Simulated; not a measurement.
**Lattice dynamics of NdH2 (Fm-3m)**

Task: relax NdH2 (Fm-3m), then find its harmonic phonons.

Calculated with an electronic-structure code; DFT PBEsol, scalar-relativistic, plane waves, PAW.

In doubt: a part-filled 4f shell, where there is one, can sit in one of many states (steps 2, 3, 4, 6, 7), so energies may not be the lowest and differences between runs may mislead; derivatives with an open 4f shell can jump between states (steps 2, 3, 4, 6, 7), which bears on forces and vibrations; warnings of the run leave room for a lower electronic state (steps 3, 4), so energies may not be the lowest and differences between runs may mislead.

## Step 1: The starting structure

The structure is cubic, space group Fm-3m (No. 225). Conventional cell: a = 5.470 Å, b = 5.470 Å, c = 5.470 Å, α = 90.00°, β = 90.00°, γ = 90.00°. Nearest to Nd lie 8 H at 2.37 Å. Nearest to H lie 4 Nd at 2.37 Å. Farther neighbours are not listed.

## Step 2: A magnetic order at the starting cell, 3 atoms

Phonons depend on the magnetic state, so simple orders are compared first, at the starting cell. This run starts ferromagnetic.

Contents of input.yaml:

```yaml
crystal:
  lattice:
    - [0.0, 2.735, 2.735]
    - [2.735, 0.0, 2.735]
    - [2.735, 2.735, 0.0]
  atoms:
    - { symbol: Nd, position: [0.0, 0.0, 0.0], spin: 3.0 }
    - { symbol: H, position: [0.25, 0.25, 0.25] }
    - { symbol: H, position: [0.75, 0.75, 0.75] }
kpoints:
  mp_grid: { grid: [10, 10, 10] }
hamiltonian:
  xc: pbesol
scf:
  occupations: { method: gaussian, width: 0.05 }
  max_iter: 100
output:
  forces: true
  stress: true
  eigenvalues: true
  populations: true
magnetization:
  spin_polarized: true
```

Run with:

```
dft run input.yaml --threads 4 --pin off --max-ram 14336MiB --backend cpu --events-out ev --progress --plain --runs-dir out
```

Numbers of over 12 decimals in the logs are rounded to 6 here.

The log of the run:

```text
[...]
k-point 46 ↓: bands = [... 4 lower, 6.2286, 6.8747, 9.9387, 11.9042, 11.9342, 11.9844, 12.0265, 12.0450, ... 5 higher]
--- Löwdin populations: 3 sites ---
  site symbol       q [e]    m [muB]
     0     Nd     13.8147     3.7748
     1      H      1.0831    -0.0306
     2      H      1.0831    -0.0306
  spilling = 0.001202 (of n_electrons = 16.000000)
[key lines of the parts left out:]
SCF converged after 16 iterations
Magnetization: 3.7247 μB (9.8623 up, 6.1377 down)
Free energy (F): -7268.768260 eV
Fermi energy:    9.904373 eV
P = ⅓ Tr σ = -1.4026 GPa (-14.026 kbar)
```

Run time: 3.7 s. Hardware: 4 threads of Arm Neoverse V2, shared host; peak memory 0.36 GiB; 13 s of CPU time.

Numbers from this step:

```yaml
magnetization: 3.725 μB
absolute_magnetization: 3.794 μB
site_moments: 3.150, 0.008309, 0.008309 μB
pressure: -1.403 GPa
volume_per_atom: 13.64 Å³
gap_on_the_k_mesh: 0 eV
```

The cell carries a net spin moment of 3.72 μB and an absolute one of 3.79 μB.

## Step 3: A magnetic order at the starting cell, 6 atoms

Phonons depend on the magnetic state, so simple orders are compared first, at the starting cell. This run starts antiferromagnetic, q = (0.5, 0.5, 0.5).

System of this step: NdH2 (Fm-3m). Symmetry: Fm-3m, No. 225, cubic system. The conventional cell has a = 5.470 Å, b = 5.470 Å, c = 5.470 Å, α = 90.00°, β = 90.00°, γ = 90.00°. Nd has 8 H at 2.37 Å nearest. H has 4 Nd at 2.37 Å nearest. Farther neighbours are not listed.

input.yaml, the sections that differ from step 2:

```yaml
crystal:
  lattice:
    - [2.735, 0.0, -2.735]
    - [2.735, -2.735, 0.0]
    - [-2.735, -5.47, -2.735]
  atoms:
    - { symbol: Nd, position: [0.5, 0.0, 0.5], spin: -3.0 }
    - { symbol: Nd, position: [0.0, 0.0, 0.0], spin: 3.0 }
    - { symbol: H, position: [0.375, 0.25, 0.125] }
    - { symbol: H, position: [0.875, 0.25, 0.625] }
    - { symbol: H, position: [0.125, 0.75, 0.375] }
    - { symbol: H, position: [0.625, 0.75, 0.875] }
# kpoints, hamiltonian, scf, output, magnetization: as in step 2
```

The log of the run:

```text
Warning: where an SCF of this run starts from atoms to list the orders of its open shells, Nd (site 0, from 0) starts with -3.13 μB on its 4f shell, in the place of the -3.00 μB that the deck gives it: an open f shell starts with all that it can hold by Hund's first rule. To start from spheres of the given moment, type scf.initial_density.shell_occupations: []
[...]
--- Löwdin populations: 6 sites ---
  site symbol       q [e]    m [muB]
     0     Nd     13.8225    -3.4733
     1     Nd     13.8226     3.4733
     2      H      1.0792    -0.0134
     3      H      1.0792     0.0134
     4      H      1.0792     0.0134
     5      H      1.0792    -0.0134
  spilling = 0.001192 (of n_electrons = 32.000000)
[key lines of the parts left out:]
SCF converged after 21 iterations
Magnetization: 0.0001 μB (16.0000 up, 16.0000 down)
Free energy (F): -14537.430006 eV
Fermi energy:    9.857119 eV
P = ⅓ Tr σ = -1.6441 GPa (-16.441 kbar)
```

It took 65 s on 4 threads; peak memory 0.9 GiB.

The cell carries a net spin moment of 0.00 μB and an absolute one of 6.90 μB, so the moments cancel.

## Step 4: A magnetic order at the starting cell, 6 atoms (run 2)

Phonons depend on the magnetic state, so simple orders are compared first, at the starting cell. This run starts antiferromagnetic, q = (0.5, 0.5, 0).

input.yaml, the sections that differ from step 3:

```yaml
crystal:
  lattice:
    - [2.735, -2.735, 0.0]
    - [-2.735, -2.735, 0.0]
    - [0.0, 0.0, -5.47]
  atoms:
    - { symbol: Nd, position: [0.5, 0.5, 0.5], spin: -3.0 }
    - { symbol: Nd, position: [0.0, 0.0, 0.0], spin: 3.0 }
    - { symbol: H, position: [0.5, 0.0, 0.25] }
    - { symbol: H, position: [0.0, 0.5, 0.75] }
    - { symbol: H, position: [0.5, 0.0, 0.75] }
    - { symbol: H, position: [0.0, 0.5, 0.25] }
kpoints:
  mp_grid: { grid: [8, 8, 6] }
# hamiltonian, scf, output, magnetization: as in step 3
```

The log of the run:

```text
[...]
Crystal: 6 atoms, lattice volume = 81.834 Å³
Basis set: ecut = 420 eV, 1611 PW (Γ), exchange–correlation on 54×54×80 points (8 copies of the dense FFT grid, shifted against one another)
Bands: 32, of which v1, the nominal top of the filled ones, is band 16 counted from 1 (15 counted from 0)
Symmetry: 16 space group operations
[...]
k-point 59 ↓: bands = [... 12 lower, 9.4010, 9.4157, 9.4883, 9.4883, 9.6826, 10.2318, 10.2318, 10.3297, ... 12 higher]
--- Löwdin populations: 6 sites ---
  site symbol       q [e]    m [muB]
     0     Nd     13.8228    -3.4312
     1     Nd     13.8228     3.4312
     2      H      1.0791     0.0000
     3      H      1.0791     0.0000
     4      H      1.0791     0.0000
     5      H      1.0791     0.0000
  spilling = 0.001189 (of n_electrons = 32.000000)
[key lines of the parts left out:]
SCF converged after 18 iterations
Magnetization: -0.0000 μB (16.0000 up, 16.0000 down)
Free energy (F): -14537.429383 eV
Fermi energy:    9.863403 eV
P = ⅓ Tr σ = -1.6131 GPa (-16.131 kbar)
```

Run time: 36 s. Hardware: 4 threads; peak memory 1.2 GiB.

The cell carries a net spin moment of 0.00 μB and an absolute one of 6.87 μB, so the moments cancel.

## Step 5: The orders compared

An antiferromagnetic start is carried into the relaxation if it ends more than 3 meV per atom below the ferromagnetic start.

This step gave:

- start carried on: ferromagnetic

Orders, by row:

```
                        starting order  atoms  energy from the first start (meV/atom)  largest moment (μB)  gap on mesh (eV)  net moment of the cell (μB)  order kept
                         ferromagnetic      3                                       0                 3.15                 0                         3.72         yes
antiferromagnetic, q = (0.5, 0.5, 0.5)      6                                    18.1                 3.08                 0                            0         yes
  antiferromagnetic, q = (0.5, 0.5, 0)      6                                      18                 3.08                 0                            0         yes
```

The start carried on is the ferromagnetic one.

## Step 6: Bringing the structure to rest

The cell and atoms are relaxed, since residual forces and stress would shift the frequencies.

System of this step: NdH2 (Fm-3m). The structure is cubic, space group Fm-3m (No. 225). The conventional cell has a = 5.470 Å, b = 5.470 Å, c = 5.470 Å, α = 90.00°, β = 90.00°, γ = 90.00°. Nearest to Nd lie 8 H at 2.37 Å. Nearest to H lie 4 Nd at 2.37 Å. Farther neighbours are not listed.

input.yaml, the sections that differ from step 4:

```yaml
crystal:
  lattice:
    - [0.0, 2.735, 2.735]
    - [2.735, 0.0, 2.735]
    - [2.735, 2.735, 0.0]
  atoms:
    - { symbol: Nd, position: [0.0, 0.0, 0.0], spin: 3.44 }
    - { symbol: H, position: [0.25, 0.25, 0.25] }
    - { symbol: H, position: [0.75, 0.75, 0.75] }
kpoints:
  mp_grid: { grid: [14, 14, 14] }
scf:
  occupations: { method: gaussian, width: 0.1 }
relax:
  adjacent_minimum: "off"
  f_tol: 0.005
  max_steps: 80
  cell: { stress_tol: 0.05 }
# hamiltonian, output, magnetization: as in step 4
```

The log of the run:

```text
[...]
Crystal: 3 atoms, lattice volume = 40.917 Å³
Basis set: ecut = 420 eV, 821 PW (Γ), exchange–correlation on 54×54×54 points (8 copies of the dense FFT grid, shifted against one another)
Bands: 17, of which v1, the nominal top of the filled ones, is band 8 counted from 1 (7 counted from 0)
Symmetry: 48 space group operations
[...]
k-points: 104 of 2744
[...]
Starting moments: Σ|m| = 3.44 μB on 1 of 3 sites
[...]
SCF iter   1: F=—  HF=-7268.708985 eV  |F-HF|=—  |Δ(HF+E_count)|=         —  Δρ=5.63e-2 (↑5.17e-2 ↓5.63e-2)  dr2=1.96e0  dr2_m=6.74e-1  M=3.321 μB ∫|m|=3.352 μB  β_m=0.30  ethr=3.10e-3  ⟨swp⟩=5.3  Hψ=15992  notcnv=0
[...]
SCF iter  10: F=-7268.771196 eV  HF=-7268.771196 eV  |F-HF|=1.52e-8  |Δ(HF+E_count)|=   1.47e-7  Δρ=8.67e-6 (↑8.67e-6 ↓2.82e-6)  dr2=2.83e-8  dr2_m=8.96e-9  M=3.722 μB ∫|m|=3.791 μB  ethr=2.53e-10  ⟨swp⟩=7.5  Hψ=16497  notcnv=0
SCF 1 converged in 10 iterations: F = -7268.771196 eV  dr2 = 2.83e-8
[...]
relax step   1: F+E_penalty+E_count = -7268.77119572 eV  Δ(F+E_penalty+E_count) = +0.000e0 eV  max|allowed force component| = 3.614e-20 eV/Å  Δτ_max = 0.0000 Å  P = -1.400 GPa  Ω = 40.917 Å³  (10 SCF iters, dr2 threshold 1.00e-7 eV, accepted)
Crystal: 3 atoms, lattice volume = 38.794 Å³
Basis set: ecut = 420 eV, 749 PW (Γ), exchange–correlation on 54×54×54 points (8 copies of the dense FFT grid, shifted against one another)
[...]
SCF iter   7: F=-7268.771080 eV  HF=-7268.771080 eV  |F-HF|=7.08e-9  |Δ(HF+E_count)|=   5.96e-8  Δρ=4.25e-6 (↑4.25e-6 ↓2.68e-6)  dr2=2.02e-8  dr2_m=1.91e-9  M=3.690 μB ∫|m|=3.757 μB  ethr=5.72e-10  ⟨swp⟩=2.3  Hψ=11271  notcnv=0
the search or the solves at the SCF's close seem to have found levels that the self-consistency loop had missed (the run counts 1). By its estimate they hold under 1e-12 electrons; where the run keeps them, the occupations were computed again with them
SCF 2 converged in 7 iterations: F = -7268.771080 eV  dr2 = 2.02e-8
[...]
relax step   2: F+E_penalty+E_count = -7268.77107966 eV  Δ(F+E_penalty+E_count) = +1.161e-4 eV  max|allowed force component| = 7.710e-19 eV/Å  Δτ_max = 0.0000 Å  P = +1.786 GPa  Ω = 38.794 Å³  energy of the carried Pulay correction = +1.581e-3 eV  (7 SCF iters, dr2 threshold 3.00e-7 eV, rejected (line search))
Crystal: 3 atoms, lattice volume = 39.956 Å³
[...]
SCF iter  10: F=-7268.776338 eV  HF=-7268.776338 eV  |F-HF|=3.64e-12  |Δ(HF+E_count)|=  3.00e-11  Δρ=5.67e-8 (↑5.67e-8 ↓2.49e-8)  dr2=9.56e-13  dr2_m=4.73e-13  M=3.707 μB ∫|m|=3.776 μB  ethr=1.00e-12  ⟨swp⟩=4.5  Hψ=12603  notcnv=0
SCF 3 converged in 10 iterations: F = -7268.776338 eV  dr2 = 9.56e-13
relax step   3: F+E_penalty+E_count = -7268.77633833 eV  Δ(F+E_penalty+E_count) = -5.143e-3 eV  max|allowed force component| = 9.396e-19 eV/Å  Δτ_max = 0.0000 Å  P = -0.054 GPa  Ω = 39.956 Å³  energy of the carried Pulay correction = +7.050e-4 eV  (10 SCF iters, accepted)
[...]
relax step   4: F+E_penalty+E_count = -7268.77637257 eV  Δ(F+E_penalty+E_count) = -3.424e-5 eV  max|allowed force component| = 1.108e-18 eV/Å  Δτ_max = 0.0000 Å  P = +0.002 GPa  Ω = 39.919 Å³  energy of the carried Pulay correction = +7.330e-4 eV  (6 SCF iters, dr2 threshold 7.35e-9 eV, accepted)
[...]
SCF iter   8: F=-7268.775687 eV  HF=-7268.775687 eV  |F-HF|=1.18e-11  |Δ(HF+E_count)|=  1.36e-11  Δρ=1.74e-7 (↑1.74e-7 ↓1.34e-8)  dr2=1.21e-11  dr2_m=2.76e-12  M=3.707 μB ∫|m|=3.775 μB  ethr=1.00e-12  ⟨swp⟩=4.5  Hψ=13457  notcnv=0
SCF 5 converged in 8 iterations: F = -7268.775687 eV  dr2 = 1.21e-11
relax step   5: F+E_penalty+E_count = -7268.77568731 eV  Δ(F+E_penalty+E_count) = +6.853e-4 eV  max|allowed force component| = 1.096e-18 eV/Å  Δτ_max = 0.0000 Å  P = -0.010 GPa  Ω = 39.919 Å³  stress off target by 1.01e-2 GPa  SCF on the basis re-selected at this cell (its energy is not comparable with the rows above)  (8 SCF iters)
basis re-selected at this cell: Δ(F+E_penalty+E_count) = +6.853e-4 eV, ΔP = -0.012 GPa vs the last step (what re-selecting the basis moved, of the pressure what is left beyond the Pulay correction that the steps carried, after the strain that the cell walked since its last selection, with what the two solves' SCF thresholds leave and, on support functions, any second-order correction that the steps lacked; it is no m [...]
SCF converged after 8 iterations
Magnetization: 3.7069 μB (9.8534 up, 6.1466 down)
Absolute magnetization: 3.7749 μB (∫|ρ↑−ρ↓|, with the PAW one-centre terms)
[...]
Per-site moments (μB) at R_I (Å): [(3.129406, 0.969027), (0.0087808, 0.969027), (0.0087808, 0.969027)]
Free energy (F): -7268.775687 eV
[...]
Internal energy: -7268.766682 eV  (E = F + TS)
E sigma→0 (E₀):  -7268.771185 eV
Entropy (-TS):   -0.009005 eV (-3.002 meV/atom)
Fermi energy:    10.204873 eV
[...]
--- Stress (GPa, compression-positive) ---
       -0.010099      -0.000000      -0.000000
       -0.000000      -0.010099       0.000000
       -0.000000       0.000000      -0.010099
  P = ⅓ Tr σ = -0.0101 GPa (-0.101 kbar)
--- Band table (eV; the first three rows and the last of 208) ---
  k-point 0 ↑: bands = [... 4 lower, 3.3985, 8.1927, 10.0967, 10.0967, 10.0967, 10.3658, 10.3658, 10.3658, ... 5 higher]
  k-point 1 ↑: bands = [... 4 lower, 3.5195, 8.0215, 10.0731, 10.0731, 10.0971, 10.3552, 10.3707, 10.3707, ... 5 higher]
  k-point 2 ↑: bands = [... 4 lower, 3.8539, 7.6370, 10.0199, 10.0199, 10.0981, 10.3259, 10.3861, 10.3861, ... 5 higher]
  k-point 103 ↓: bands = [... 4 lower, 6.5896, 7.0872, 10.2774, 12.1757, 12.2398, 12.2988, 12.3070, 12.3444, ... 5 higher]
--- Relaxed structure (4 steps of the walk, 3 accepted, 1 SCFs on fresh bases) ---
  F+E_penalty+E_count = -7268.77568731 eV   max|allowed force component| = 1.096e-18 eV/Å   (the final SCF, on the basis selected at the relaxed cell)
  cell:  # Å, volume = 39.9185 Å³
    - [0, 2.712573, 2.712573]
    - [2.712573, 0, 2.712573]
    - [2.712573, 2.712573, 0]
  atoms:
    - { symbol: Nd, position: [0, 0, 0] }
    - { symbol: H, position: [0.250000, 0.250000, 0.250000] }
    - { symbol: H, position: [0.75, 0.75, 0.75] }
--- Löwdin populations: 3 sites ---
  site symbol       q [e]    m [muB]
     0     Nd     13.8306     3.7567
     1      H      1.0752    -0.0302
     2      H      1.0752    -0.0302
  spilling = 0.001191 (of n_electrons = 16.000000)
```

It took 12 s on 4 threads; peak memory 0.44 GiB.

Relaxation path:

```csv
step,energy less that of the first step (eV),largest force component (eV/Å),pressure (GPa),volume (Å³)
1,0.0000,0.0000,-1.40,40.92
2,0.0001,0.0000,1.79,38.79
3,-0.0051,0.0000,-0.05,39.96
4,-0.0052,0.0000,0.00,39.92
5*,-0.0045,0.0000,-0.01,39.92
```

Relaxation steps marked * repeat the geometry before them on a plane-wave basis chosen anew for their cell, so energy and pressure can jump there. Relaxation step 2 was tried and not accepted.

The run keeps the 48 symmetry operations that it works with, so distortions that break them were not tested.

| conventional cell, symmetrised | before | after | change |
| --- | --- | --- | --- |
| a (Å) | 5.470 | 5.425 | -0.8 % |
| b (Å) | 5.470 | 5.425 | -0.8 % |
| c (Å) | 5.470 | 5.425 | -0.8 % |
| volume (Å³/atom) | 13.64 | 13.31 | -2.4 % |

Final coordinates:

```cif
data_structure
_symmetry_space_group_name_H-M 'P 1'
_symmetry_Int_Tables_number 1
_cell_length_a 3.8362
_cell_length_b 3.8362
_cell_length_c 3.8362
_cell_angle_alpha 60.000
_cell_angle_beta 60.000
_cell_angle_gamma 60.000
_cell_volume 39.92
loop_
_atom_site_label
_atom_site_type_symbol
_atom_site_fract_x
_atom_site_fract_y
_atom_site_fract_z
_atom_site_occupancy
Nd1 Nd 0.00000 0.00000 0.00000 1
H2 H 0.25000 0.25000 0.25000 1
H3 H 0.75000 0.75000 0.75000 1
```

Numbers from this step:

* magnetization: 3.707 μB
* absolute magnetization: 3.775 μB
* site moments: 3.129, 0.008781, 0.008781 μB
* pressure: -0.01010 GPa
* volume per atom: 13.31 Å³

In this step the volume went from 13.64 to 13.31 Å³/atom.

## Step 7: Relaxing to small forces for the phonons

Phonons need a cell at rest on their own settings, so the relaxation is repeated with tight tolerances on forces and stress, using the mesh and the filling of the phonon run that follows.

input.yaml, the sections that differ from step 6:

```yaml
crystal:
  lattice:
    - [0.0, 2.712573494, 2.712573494]
    - [2.712573494, 0.0, 2.712573494]
    - [2.712573494, 2.712573494, 0.0]
  atoms:
    - { symbol: Nd, position: [0.0, 0.0, 0.0], spin: 3.44 }
    - { symbol: H, position: [0.25, 0.25, 0.25] }
    - { symbol: H, position: [0.75, 0.75, 0.75] }
kpoints:
  mp_grid: { grid: [16, 16, 16] }
scf:
  occupations: { method: gaussian, width: 0.15 }
relax:
  adjacent_minimum: "off"
  f_tol: 0.001
  max_steps: 60
  cell: { stress_tol: 0.01 }
# hamiltonian, output, magnetization: as in step 6
```

The log of the run:

```text
[...]
Crystal: 3 atoms, lattice volume = 39.919 Å³
Basis set: ecut = 420 eV, 749 PW (Γ), exchange–correlation on 54×54×54 points (8 copies of the dense FFT grid, shifted against one another)
Bands: 17, of which v1, the nominal top of the filled ones, is band 8 counted from 1 (7 counted from 0)
Symmetry: 48 space group operations
[...]
- [2.711774, 0, 2.711774]
    - [2.711774, 2.711774, 0]
  atoms:
    - { symbol: Nd, position: [0, 0, 0] }
    - { symbol: H, position: [0.25, 0.25, 0.25] }
    - { symbol: H, position: [0.75, 0.75, 0.75] }
--- Löwdin populations: 3 sites ---
  site symbol       q [e]    m [muB]
     0     Nd     13.8315     3.7443
     1      H      1.0748    -0.0302
     2      H      1.0748    -0.0302
  spilling = 0.001188 (of n_electrons = 16.000000)
[key lines of the parts left out:]
SCF converged after 7 iterations
Magnetization: 3.6945 μB (9.8473 up, 6.1527 down)
Free energy (F): -7268.781896 eV
Fermi energy:    10.225391 eV
P = ⅓ Tr σ = -0.0014 GPa (-0.014 kbar)
```

Run time: 13 s. Hardware: 4 threads; peak memory 0.48 GiB; 47 s of CPU time.

Little changed from the start: no atom moved by 0.005 Å and no cell edge by 0.1 %.

This step gave:

| Property | Result |
| --- | --- |
| magnetization | 3.695 μB |
| absolute magnetization | 3.762 μB |
| site moments | 3.126, 0.008367, 0.008367 μB |
| pressure | -0.001389 GPa |
| volume per atom | 13.29 Å³ |

The forces vanish by symmetry and the pressure is -0.001 GPa, within the tolerances set. The cell now holds 13.29 Å³/atom.

[end of part 1 of 3]

[Logs are printed without paths, hosts, clocks, repeated set-up lines and the standing remarks that a program may print on its own settings, such as how far it seeks lower states.]

[Hosts, paths, dates, database ids (printed as entryN), source tags and the programs' standing remarks are cut or masked in the printed files.]
